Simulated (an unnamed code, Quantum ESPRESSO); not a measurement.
# ZrO2 (P4_2/nmc): third-order response

Wanted: vibrational spectra of ZrO2 (P4_2/nmc) from linear and non-linear response.

Calculated with Quantum ESPRESSO 8.0 development, patched; DFT LDA, scalar-relativistic, plane waves, PseudoDojo norm-conserving pseudopotentials.

This is a report of a sequence of runs, with most program output left out.

**1. Set-up**

Symmetry: P4_2/nmc, No. 137, tetragonal system. The conventional cell has a = 3.596 Å, b = 3.596 Å, c = 5.177 Å, α = 90.00°, β = 90.00°, γ = 90.00°. Nearest to Zr lie 8 O at 2.08 to 2.37 Å. Nearest to O lie 4 Zr at 2.08 to 2.37 Å. Farther neighbours and most contacts between anions are not listed.

**2. A probe with smearing**

Before anything dear is run, a loose run with smearing shows whether this is a metal and how far the cell is from rest.

The input, probe.in:

```
&control
   calculation = 'scf'
   prefix = 'x'
   outdir = './tmp'
   pseudo_dir = './pseudo'
   tprnfor = .true.
   tstress = .true.
   verbosity = 'high'
/
&system
   ibrav = 0
   nat = 6
   ntyp = 2
   ecutwfc = 84.0
   occupations = 'smearing'
   smearing = 'gaussian'
   degauss = 0.01
/
&electrons
   conv_thr = 1.0d-07
   mixing_beta = 0.7
   electron_maxstep = 100
/
ATOMIC_SPECIES
 Zr     91.2240  Zr.upf
 O      15.9990  O.upf
CELL_PARAMETERS angstrom
     3.596100000    0.000000000    0.000000000
     0.000000000    3.596100000    0.000000000
     0.000000000    0.000000000    5.177000000
ATOMIC_POSITIONS crystal
 Zr     0.000000000   0.000000000   0.000000000
 Zr     0.500000000   0.500000000   0.500000000
 O      0.000000000   0.500000000   0.203000000
 O      0.000000000   0.500000000   0.703000000
 O      0.500000000   0.000000000   0.297000000
 O      0.500000000   0.000000000   0.797000000
K_POINTS automatic
 6 6 4 0 0 0
```

Run with:

```bash
> OMP_NUM_THREADS=1 mpirun -n 16 pw.x -nk 16 -in probe.in > probe.out
```

This step gave:

```
volume per atom   : 11.16 Å³
pressure          : -7.873 GPa
gap on the k-mesh : 3.931 eV
```

A gap of 3.9 eV opens on this mesh, so the crystal is taken as an insulator; the start stands at -7.9 GPa.

**3. Relaxing the cell and atoms**

The relaxation runs at a cutoff a fifth above that of the response, since stress converges more slowly with the basis than frequencies do. Forces and stress are brought to rest with tight thresholds.

The input, relax.in:

```
&control
   calculation = 'vc-relax'
   prefix = 'x'
   outdir = './tmp'
   pseudo_dir = './pseudo'
   tprnfor = .true.
   tstress = .true.
   forc_conv_thr = 2.0d-05
   etot_conv_thr = 1.0d-07
   nstep = 40
/
&system
   ibrav = 0
   nat = 6
   ntyp = 2
   ecutwfc = 101
   occupations = 'fixed'
   nbnd = 26
/
&electrons
   conv_thr = 1.0d-11
   mixing_beta = 0.7
   electron_maxstep = 100
/
&ions
/
&cell
   press_conv_thr = 0.2
/
ATOMIC_SPECIES
 Zr     91.2240  Zr.upf
 O      15.9990  O.upf
CELL_PARAMETERS angstrom
     3.596100000    0.000000000    0.000000000
     0.000000000    3.596100000    0.000000000
     0.000000000    0.000000000    5.177000000
ATOMIC_POSITIONS crystal
 Zr     0.000000000   0.000000000   0.000000000
 Zr     0.500000000   0.500000000   0.500000000
 O      0.000000000   0.500000000   0.203000000
 O      0.000000000   0.500000000   0.703000000
 O      0.500000000   0.000000000   0.297000000
 O      0.500000000   0.000000000   0.797000000
K_POINTS automatic
 8 8 6 0 0 0
```

Run with:

```bash
> OMP_NUM_THREADS=1 mpirun -n 16 pw.x -nk 16 -in relax.in > relax.out
```

Relaxation path:

| step | energy less that of the first step (eV) | largest force (eV/Å) | pressure (GPa) | volume (Å³) |
| --- | --- | --- | --- | --- |
| 1 | 0.0000 | 0.0801 | -7.82 | 66.95 |
| 2 | -0.0478 | 0.1210 | 2.37 | 64.31 |
| 3 | -0.0526 | 0.0676 | -0.15 | 64.89 |
| 4 | -0.0530 | 0.0631 | -0.14 | 64.87 |
| 5 | -0.0535 | 0.0560 | -0.12 | 64.84 |
| 6 | -0.0542 | 0.0455 | -0.09 | 64.79 |
| 7 | -0.0550 | 0.0301 | -0.05 | 64.72 |
| 8 | -0.0556 | 0.0080 | 0.00 | 64.62 |
| 9 | -0.0557 | 0.0005 | 0.00 | 64.59 |
| 10 | -0.0557 | 0.0000 | 0.00 | 64.59 |
| 11 | -0.0556 | 0.0000 | 0.00 | 64.59 |

| conventional cell, symmetrised | before | after | change |
| --- | --- | --- | --- |
| a (Å) | 3.596 | 3.556 | -1.1 % |
| b (Å) | 3.596 | 3.556 | -1.1 % |
| c (Å) | 5.177 | 5.108 | -1.3 % |
| volume (Å³/atom) | 11.16 | 10.76 | -3.5 % |

The atoms that moved most (Å, as changes of fractional coordinates times the final cell):

| atom | dx | dy | dz | length |
| --- | --- | --- | --- | --- |
| O4 | 0.000 | 0.000 | 0.022 | 0.022 |
| O6 | 0.000 | 0.000 | -0.022 | 0.022 |
| O5 | 0.000 | 0.000 | -0.022 | 0.022 |
| O3 | 0.000 | 0.000 | 0.022 | 0.022 |

Final coordinates:

```cif
data_structure
_symmetry_space_group_name_H-M 'P 1'
_symmetry_Int_Tables_number 1
_cell_length_a 3.5560
_cell_length_b 3.5560
_cell_length_c 5.1078
_cell_angle_alpha 90.000
_cell_angle_beta 90.000
_cell_angle_gamma 90.000
_cell_volume 64.59
loop_
_atom_site_label
_atom_site_type_symbol
_atom_site_fract_x
_atom_site_fract_y
_atom_site_fract_z
_atom_site_occupancy
Zr1 Zr 0.00000 0.00000 0.00000 1
Zr2 Zr 0.50000 0.50000 0.50000 1
O3 O 0.00000 0.50000 0.20733 1
O4 O 0.00000 0.50000 0.70733 1
O5 O 0.50000 0.00000 0.29267 1
O6 O 0.50000 0.00000 0.79267 1
```

The last row of the table of steps is pw.x's closing run on a basis chosen anew for the final cell, so its energy can jump.

Numbers from this step:

```
volume per atom   : 10.76 Å³
pressure          : 3.33e-4 GPa
gap on the k-mesh : 3.985 eV
```

The volume changes by -3.5 % from the cell with which this run began.

**4. Self-consistent run for the response**

Perturbation theory inherits every error of the wavefunctions, so the threshold is set near the limit of the arithmetic. With a gap, occupations are fixed, which also allows the response to an electric field.

The input, scf.in:

```
&control
   calculation = 'scf'
   prefix = 'x'
   outdir = './tmp'
   pseudo_dir = './pseudo'
   tprnfor = .true.
   tstress = .true.
/
&system
   ibrav = 0
   nat = 6
   ntyp = 2
   ecutwfc = 84.0
   occupations = 'fixed'
   nbnd = 26
/
&electrons
   conv_thr = 1.0d-12
   mixing_beta = 0.7
   electron_maxstep = 100
/
ATOMIC_SPECIES
 Zr     91.2240  Zr.upf
 O      15.9990  O.upf
CELL_PARAMETERS angstrom
     3.556032985    0.000000000    0.000000000
     0.000000000    3.556032985    0.000000000
     0.000000000    0.000000000    5.107757643
ATOMIC_POSITIONS crystal
 Zr     0.000000000   0.000000000   0.000000000
 Zr     0.500000000   0.500000000   0.500000000
 O      0.000000000   0.500000000   0.207326441
 O      0.000000000   0.500000000   0.707326441
 O      0.500000000   0.000000000   0.292673559
 O      0.500000000   0.000000000   0.792673559
K_POINTS automatic
 8 8 6 0 0 0
```

Run with:

```bash
> OMP_NUM_THREADS=1 mpirun -n 16 pw.x -nk 16 -in scf.in > scf.out
```

Read from the output:

* pressure: -0.04267 GPa

The cell stands at -0.043 GPa, close enough for phonons.

**5. Zone-centre response**

At q = 0 one unit cell holds all displacements; symmetry groups them into irreducible representations that are solved one by one. The response to a field gives ε∞ and the Born charges, which polar modes need. Third-order response adds the Raman tensors.

The input, ph.in:

```
phonons
&inputph
   prefix = 'x'
   outdir = './tmp'
   fildyn = 'g.dyn'
   tr2_ph = 1.0d-18
   epsil = .true.
   lraman = .true.
   elop = .true.
/
0.000000000000 0.000000000000 0.000000000000
```

Run with:

```bash
> OMP_NUM_THREADS=1 mpirun -n 16 ph.x -nk 16 -in ph.in > ph.out
```

This step gave:

```yaml
miss_of_the_charge_sum_rule: 3.00e-4 e
largest_acoustic_frequency_at_the_zone_centre_before_the_sum_rule: -2.95 cm⁻¹
highest_optical_zone_centre_mode_no_lo_to_term: 663.4 cm⁻¹
lowest_optical_zone_centre_mode: 143.7 cm⁻¹
mean_high_frequency_dielectric_constant: 5.565
largest_born_charge_in_size_third_of_the_trace: 5.525 e
```

Born charge (rows field, columns displacement), before the sum rule (e), principal values of the symmetric part by kind of site:

| atom | atoms with these values | low | middle | high | mean |
| --- | --- | --- | --- | --- | --- |
| Zr1 | 2 | 5.09 | 5.74 | 5.74 | 5.52 |
| O3 | 4 | -3.55 | -2.54 | -2.20 | -2.76 |

In full for O3:

```
-2.20  0.00  0.00
 0.00 -3.55  0.00
 0.00  0.00 -2.54
```

High-frequency dielectric tensor:

```
5.74 0.00 0.00
0.00 5.74 0.00
0.00 0.00 5.23
```

The acoustic modes at Γ come out as far as 3.0 cm⁻¹ from zero, where they should vanish, a small numerical error; the Born charges miss their sum rule by 3.0e-4 e, which is good.

**6. Zone-centre analysis**

A rigid shift of the crystal must cost nothing, but grids and finite bases break this; the acoustic sum rule is imposed before the matrix is diagonalised again. With Born charges the intensities follow, and the static dielectric tensor.

The input, dynmat.in:

```
&input
   fildyn = 'g.dyn'
   asr = 'crystal'
   fileig = 'dynmat.eig'
   lperm = .true.
/
```

Run with:

```bash
> dynmat.x -in dynmat.in > dynmat.out
```

Numbers from this step:

```yaml
mean_static_dielectric_constant: 40.04
```

Unit eigenvectors of the mass-weighted matrix after the sum rule; no LO-TO term. Modes at Γ, with each element's share of the kinetic energy:

| mode | frequency (cm⁻¹) | Zr % | O % |
| --- | --- | --- | --- |
| 1 | 0.0 | 74 | 26 |
| 2 | 0.0 | 74 | 26 |
| 3 | 0.0 | 74 | 26 |
| 4 | 143.7 | 98 | 2 |
| 5 | 143.7 | 98 | 2 |
| 6 | 146.4 | 14 | 86 |
| 7 | 146.4 | 14 | 86 |
| 8 | 266.0 | 0 | 100 |
| 9 | 323.3 | 93 | 7 |
| 10 | 334.6 | 26 | 74 |
| 11 | 441.8 | 12 | 88 |
| 12 | 441.8 | 12 | 88 |
| 13 | 463.7 | 1 | 99 |
| 14 | 463.7 | 1 | 99 |
| 15 | 600.0 | 7 | 93 |
| 16 | 649.2 | 2 | 98 |
| 17 | 649.2 | 2 | 98 |
| 18 | 663.4 | 0 | 100 |

Displacements in mode 4 (143.7 cm⁻¹), the largest set to 1:
```
Zr1 -0.02  1.00  0.00
Zr2  0.02 -1.00  0.00
O3   0.00  0.29  0.00
O4   0.01 -0.21  0.00
O5   0.00 -0.29  0.00
O6  -0.01  0.21  0.00
```

Displacements in mode 16 (649.2 cm⁻¹), the largest set to 1:
```
Zr1  0.05  0.04  0.00
Zr2 -0.05 -0.04  0.00
O3  -0.05 -0.70  0.00
O4   1.00  0.04  0.00
O5   0.05  0.70  0.00
O6  -1.00 -0.04  0.00
```

Degenerate modes summed, no LO-TO term. Infrared lines, with heights relative to the strongest:

| position (cm⁻¹) | lines merged | IR intensity, relative |
| --- | --- | --- |
| 144 | 2 | 0.0 |
| 146 | 2 | 56 |
| 266 | 1 | 0.0 |
| 323 | 1 | 0.0 |
| 335 | 1 | 59 |
| 442 | 2 | 100 |
| 464 | 2 | 0.0 |
| 600 | 1 | 0.0 |
| 649 | 2 | 0.0 |
| 663 | 1 | 0.0 |

Degenerate modes summed. Raman lines, with heights relative to the strongest:

| position (cm⁻¹) | lines merged | Raman activity, relative |
| --- | --- | --- |
| 144 | 2 | 2.5 |
| 146 | 2 | 0.0 |
| 266 | 1 | 100 |
| 323 | 1 | 19 |
| 335 | 1 | 0.0 |
| 442 | 2 | 0.0 |
| 464 | 2 | 40 |
| 600 | 1 | 25 |
| 649 | 2 | 96 |
| 663 | 1 | 0.0 |

Static dielectric tensor (ions relaxed, fixed cell):

```
50.02  0.00  0.00
 0.00 50.02  0.00
 0.00  0.00 20.10
```

The rule moves no optical mode by more than 0.1 cm⁻¹.

**7. Sum rules set otherwise (asr simple)**

The rule can be imposed in more than one way; the choices should agree where the raw error is small.

The input, dynmat.in:

```
&input
   fildyn = 'g.dyn'
   asr = 'simple'
   fileig = 'dynmat.eig'
   lperm = .true.
/
```

Run with:

```bash
> dynmat.x -in dynmat.in > dynmat.out
```

Read from the output:

```yaml
mean_static_dielectric_constant: 40.03
```

Zone-centre frequencies as printed; negative means imaginary. Modes:

| mode | frequency (cm⁻¹) |
| --- | --- |
| 1 | 0 |
| 2 | 0 |
| 3 | 0 |
| 4 | 143.7 |
| 5 | 143.7 |
| 6 | 146.4 |
| 7 | 146.4 |
| 8 | 266 |
| 9 | 323.3 |
| 10 | 334.6 |
| 11 | 441.9 |
| 12 | 441.9 |
| 13 | 463.7 |
| 14 | 463.7 |
| 15 | 600 |
| 16 | 649.3 |
| 17 | 649.3 |
| 18 | 663.4 |

Against the first rule no mode moves by more than 0.1 cm⁻¹.

**8. Sum rules set otherwise: a sum rule for molecules or wires on a crystal**

This rule also removes rotations, which suits molecules and not a crystal; it is tried to see the harm.

The input, dynmat.in:

```
&input
   fildyn = 'g.dyn'
   asr = 'zero-dim'
   fileig = 'dynmat.eig'
   lperm = .true.
/
```

Run with:

```bash
> dynmat.x -in dynmat.in > dynmat.out
```

The run ended normally, but on settings that are not sound.

The fault: a sum rule for molecules or wires on a crystal; 3 optical modes are projected out to zero frequency, as if they were rotations, and the static dielectric tensor is spoilt.

For a crystal the rule has to be 'simple' or 'crystal'.

Zone-centre frequencies as printed; negative means imaginary. Modes:

| mode | frequency (cm⁻¹) |
| --- | --- |
| 1 | 0 |
| 2 | 0 |
| 3 | 0 |
| 4 | 0 |
| 5 | 0 |
| 6 | 0 |
| 7 | 162.2 |
| 8 | 171.8 |
| 9 | 279.8 |
| 10 | 295.4 |
| 11 | 334.6 |
| 12 | 380.6 |
| 13 | 442.3 |
| 14 | 465.5 |
| 15 | 604.2 |
| 16 | 608.5 |
| 17 | 650.6 |
| 18 | 663.4 |

**9. The LO-TO splitting (1 0 0)**

A longitudinal polar mode sets up a macroscopic field that stiffens it; the term hangs on the direction from which q goes to zero.

The input, dynmat.in:

```
&input
   fildyn = 'g.dyn'
   asr = 'crystal'
   fileig = 'dynmat.eig'
   q(1) = 1.0
   q(2) = 0.0
   q(3) = 0.0
/
```

Run with:

```bash
> dynmat.x -in dynmat.in > dynmat.out
```

Read from the output:

```
highest mode moved by the LO-TO term : 730.4 cm⁻¹
```

Zone-centre frequencies as printed; negative means imaginary. Modes:

| mode | frequency (cm⁻¹) |
| --- | --- |
| 1 | 0 |
| 2 | 0 |
| 3 | 0 |
| 4 | 143.7 |
| 5 | 143.7 |
| 6 | 146.3 |
| 7 | 261.5 |
| 8 | 266.1 |
| 9 | 323.3 |
| 10 | 334.6 |
| 11 | 441.8 |
| 12 | 463.7 |
| 13 | 463.7 |
| 14 | 600 |
| 15 | 649.2 |
| 16 | 649.2 |
| 17 | 663.4 |
| 18 | 730.4 |

The field moves 2 modes; the highest of them now lies at 730 cm⁻¹, where the highest that moved away lay at 442.

**10. The LO-TO splitting (0 0 1)**

The input, dynmat.in:

```
&input
   fildyn = 'g.dyn'
   asr = 'crystal'
   fileig = 'dynmat.eig'
   q(1) = 0.0
   q(2) = 0.0
   q(3) = 1.0
/
```

Run with:

```bash
> dynmat.x -in dynmat.in > dynmat.out
```

This step gave:

| Quantity | Value |
| --- | --- |
| highest mode moved by the LO-TO term | 656.2 cm⁻¹ |

Zone-centre frequencies as printed; negative means imaginary. Modes:

| mode | frequency (cm⁻¹) |
| --- | --- |
| 1 | 0 |
| 2 | 0 |
| 3 | 0 |
| 4 | 143.7 |
| 5 | 143.7 |
| 6 | 146.3 |
| 7 | 146.3 |
| 8 | 266.1 |
| 9 | 323.3 |
| 10 | 441.8 |
| 11 | 441.8 |
| 12 | 463.7 |
| 13 | 463.7 |
| 14 | 600 |
| 15 | 649.2 |
| 16 | 649.2 |
| 17 | 656.2 |
| 18 | 663.4 |

The field moves one mode, from 335 to 656 cm⁻¹; the others stay.

**11. Modes along a direction of q (1 1 1)**

The input, dynmat.in:

```
&input
   fildyn = 'g.dyn'
   asr = 'crystal'
   fileig = 'dynmat.eig'
   q(1) = 1.0
   q(2) = 1.0
   q(3) = 1.0
/
```

Run with:

```bash
> dynmat.x -in dynmat.in > dynmat.out
```

Read from the output:

| Quantity | Value |
| --- | --- |
| highest mode moved by the LO-TO term | 710.0 cm⁻¹ |

Zone-centre frequencies as printed; negative means imaginary. Modes:

| mode | frequency (cm⁻¹) |
| --- | --- |
| 1 | 0 |
| 2 | 0 |
| 3 | 0 |
| 4 | 143.7 |
| 5 | 143.7 |
| 6 | 146.3 |
| 7 | 217.2 |
| 8 | 266.1 |
| 9 | 323.3 |
| 10 | 376.2 |
| 11 | 441.8 |
| 12 | 463.7 |
| 13 | 463.7 |
| 14 | 600 |
| 15 | 649.2 |
| 16 | 649.2 |
| 17 | 663.4 |
| 18 | 710 |

The field moves 3 modes; the highest of them now lies at 710 cm⁻¹, where the highest that moved away lay at 442.

**12. A second program**

A second program on the same cell, potentials, cutoff and meshes tests the implementation of the phonon response, not its convergence. Its field response is summed in its own way. Its k mesh is centred on Γ.

This step: DFT LDA, scalar-relativistic, plane waves, PseudoDojo norm-conserving pseudopotentials (unnamed code).

The input, input.yaml:

```yaml
crystal:
  lattice:
    - [3.556032985, 0.0, 0.0]
    - [0.0, 3.556032985, 0.0]
    - [0.0, 0.0, 5.107757643]
  atoms:
    - { symbol: Zr, position: [0.0, 0.0, 0.0] }
    - { symbol: Zr, position: [0.5, 0.5, 0.5] }
    - { symbol: O, position: [0.0, 0.5, 0.2073264411] }
    - { symbol: O, position: [0.0, 0.5, 0.7073264411] }
    - { symbol: O, position: [0.5, 0.0, 0.2926735589] }
    - { symbol: O, position: [0.5, 0.0, 0.7926735589] }
kpoints:
  mp_grid: { grid: [8, 8, 6] }
hamiltonian:
  xc: lda
  pseudopotentials: { kind: nc, accuracy: standard }
scf:
  occupations: { method: fixed }
output:
  eigenvalues: true
basis:
  ecutwfc: 1142.878
phonons:
  method: dfpt
  dielectric: true
  rigid_motions: translations
  raman: true
```

Run with:

```bash
> dft run input.yaml --threads 16 --pin off --max-ram 32768MiB --backend cpu --events-out ev --progress --plain --runs-dir out
```

Run time: 1.9 min. Hardware: 16 threads; peak memory 7 GiB; 24 min of CPU time.

Numbers from this step:

```yaml
sum_rule_residual_before_enforcement: 1.20e-4 eV/Å²
miss_of_the_charge_sum_rule: 6.61e-5 e
highest_mode_moved_by_the_lo_to_term: 730.4 cm⁻¹
```

Transverse modes. Lines of the infrared spectrum (strongest = 100):

| position (cm⁻¹) | label | IR intensity ((D/Å)²/amu), degenerate modes summed, relative |
| --- | --- | --- |
| 144 | Eg | 0.0 |
| 146 | Eu | 56 |
| 266 | A1g | 0.0 |
| 323 | B1g | 0.0 |
| 335 | A2u | 59 |
| 442 | Eu | 100 |
| 464 | Eg | 0.0 |
| 600 | B1g | 0.0 |
| 649 | Eg | 0.0 |
| 663 | B2u | 0.0 |

Activity x (w_L - w)^4 (n + 1)/w, 532 nm, 300 K. Lines of the Raman spectrum (strongest = 100):

| position (cm⁻¹) | label | Stokes intensity, strongest 100 |
| --- | --- | --- |
| 144 | Eg | 6.9 |
| 146 | Eu | 0.0 |
| 266 | A1g | 100 |
| 323 | B1g | 14 |
| 335 | A2u | 0.0 |
| 442 | Eu | 0.0 |
| 464 | Eg | 18 |
| 600 | B1g | 7.8 |
| 649 | Eg | 27 |
| 663 | B2u | 0.0 |

**13. Side by side: QE PseudoDojo and the unnamed code, PseudoDojo**

Worked out from the results:

```yaml
root_mean_square_difference: 0.04 cm⁻¹
largest_difference: 0.06 cm⁻¹
```

The two runs side by side. Further quantities:

| quantity | QE PseudoDojo | unnamed code, PseudoDojo |
| --- | --- | --- |
| mean ε∞ | 5.565 | 5.565 |
| largest Born charge in size (e; the first before, the second after the charge sum rule) | 5.525 | 5.525 |
| summed IR intensity ((D/Å)²/amu) | 184.2 | 184.2 |
| summed Raman activity (Å⁴/amu) | 281.5 | 281.6 |

At the zone centre the largest difference (acoustic modes at Γ apart) is 0.009 % of the highest mode.

**14. What came out**

| Quantity | Value |
| --- | --- |
| space group after relaxation | P4_2/nmc |
| volume per atom | 10.8 Å³ |
| gap on the k-mesh | 3.98 eV |
| highest optical zone-centre mode (no LO-TO term) | 663.4 cm⁻¹ |
| lowest optical zone-centre mode | 143.7 cm⁻¹ |
| highest mode moved by the LO-TO term | 730.4 cm⁻¹ |
| mean high-frequency dielectric constant | 5.57 |
| largest Born charge in size (third of the trace) | 5.52 e |
| mean static dielectric constant | 40.0 |
| imaginary optical modes at the zone centre (no q mesh in this session) | none |
| largest difference from the unnamed code, PseudoDojo | 0.06 cm⁻¹ |

What this shows: The largest Raman activity of ZrO2 (P4_2/nmc) lies at 266 cm⁻¹ and the strongest infrared line at 442 cm⁻¹ (transverse modes). At the LDA level the optical modes of ZrO2 (P4_2/nmc) at the zone centre (no LO-TO term) run from 144 to 663 cm⁻¹. Along the directions run, the highest mode that the macroscopic field moves lies at 730 cm⁻¹. Lattice motion raises the mean dielectric constant from 5.565 to 40.04. The Born charge of O is -2.763 e against a formal charge of -2: displacements drive charge along the bonds, a mark of mixed ionic and covalent bonding and of large LO-TO splittings. Of the 15 optical modes, 9 are Raman active alone, 5 are infrared active alone and 1 is silent; inversion symmetry keeps the two sets apart. QE PseudoDojo and the unnamed code, PseudoDojo agree to 0.06 cm⁻¹ (0.009 % of the highest mode compared) on all solved modes but the acoustic ones at Γ, without the LO-TO term. These are harmonic frequencies at zero temperature: anharmonic shifts and linewidths and thermal expansion are left out. The build is a development version in which the Raman tensors of release 7.5 are mended; dynmat.x leaves out the electro-optic term of LO lines.

[Host names and launcher messages were left out of these logs when they were recorded.]

[Logs are printed without paths, hosts, clocks, repeated set-up lines and the standing remarks that a program may print on its own settings, such as how far it seeks lower states.]

[Hosts, paths, dates, database ids (printed as entryN), source tags and the programs' standing remarks are cut or masked in the printed files.]
